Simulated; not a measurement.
# AlN (F-43m): top mode with the field, highest of q along x, y and z against volume, fitted and tested on a withheld row

System: AlN (F-43m), 1 N and 1 Al in the cell. From the study “Phonons of AlN (F-43m) against volume”.

Method: DFT LDA, scalar-relativistic, plane waves, PAW; PAW set soft_1. Settings shared by all rows: cutoff 420 eV. These are harmonic frequencies at zero temperature: anharmonic shifts, linewidths and thermal expansion are left out. The PAW files were made for PBE; the program adapts parts of them to the functional of the run, but their partial waves stay those of PBE, an approximation that was not tested in this session. Only the zone centre was solved, so an instability at another wavevector cannot show here.

Each row is one cell with its response, relaxed at fixed volume as far as symmetry leaves anything free; energies are extrapolated to zero smearing, and E0 is that at rest; shape and atoms are relaxed in each cell where symmetry leaves them free.

Computed values, one withheld:

```
volume (Å³/atom)  top mode with the field, highest of q along x, y and z (cm⁻¹)
          9.2098                                                         1007.6
          9.4144                                                          985.0
          9.6191                                                          963.2
          9.8238                                                          942.2
          10.028                                                          921.9
          10.131                                                          912.0
          10.233                                                              ?
          10.438                                                          883.3
          10.642                                                          864.9
          10.847                                                          847.1
```

Fit the rows given and predict the top mode with the field, highest of q along x, y and z at volume = 10.233 Å³/atom.

**Law.** A mode with a constant Grüneisen parameter γ obeys ln ω = const − γ ln V, a straight line in u = ln(V/10.131). In symbols, ln ω = c0 + c1 u, with top mode with the field, highest of q along x, y and z in cm⁻¹.

**Fit.** Least squares on 9 rows: the means are -0.0126891 for u and 6.8285 for ln ω; the sums about the means are Sxx = 0.0247377 and Sxy = -0.0262305. So c1 = Sxy/Sxx = -1.0603 and c0 = 6.8285 − c1 × (-0.0126891) = 6.81505.

```
volume (Å³/atom)          u    ln ω  computed      fit  computed − fit
          9.2098  -0.095332  6.9153    1007.6  1008.41           -0.81
          9.4144   -0.07336  6.8926     985.0   985.19           -0.19
          9.6191  -0.051849  6.8703     963.2   962.97            0.23
          9.8238  -0.030792  6.8482     942.2   941.71            0.49
          10.028  -0.010219  6.8264     921.9   921.39            0.51
          10.131          0  6.8156     912.0   911.46            0.54
          10.438   0.029853  6.7837     883.3   883.06            0.24
          10.642   0.049208  6.7626     864.9   865.13           -0.23
          10.847   0.068289  6.7418     847.1   847.80           -0.70
```

The slope gives γ = −c1 = 1.06: the frequency falls as the cell expands.

**Prediction.** At volume = 10.233 Å³/atom, u = 0.010018, the fit gives ln ω = 6.8044, so the law predicts 901.83 cm⁻¹. The computed value is 902.3 cm⁻¹, 0.47 above the prediction (0.1 % of it). The row lies between fitted rows, so this is an interpolation.

Wall times in the study that this comes from, which may hold more runs than are used here (LDA, AlN, 2 atoms, cutoff 420 eV), all on 4 threads of AMD EPYC 7B13 (Zen 3), shared host:

| run | k-mesh | runs | wall time |
| --- | --- | --- | --- |
| cell relaxation | 10×10×10 | 1 | 1.3 s |
| cell relaxation | 12×12×12 | 1 | 1.5 s |
| DFPT phonons and Raman tensors | 12×12×12 | 1 | 25 s |
| SCF | 12×12×12 | 9 | 0.42 to 0.48 s each |
| DFPT phonons | 12×12×12 | 9 | 4.3 to 5 s each |

[Logs are printed without paths, hosts, clocks, repeated set-up lines and the standing remarks that a program may print on its own settings, such as how far it seeks lower states.]

[Hosts, paths, dates, database ids (printed as entryN), source tags and the programs' standing remarks are cut or masked in the printed files.]
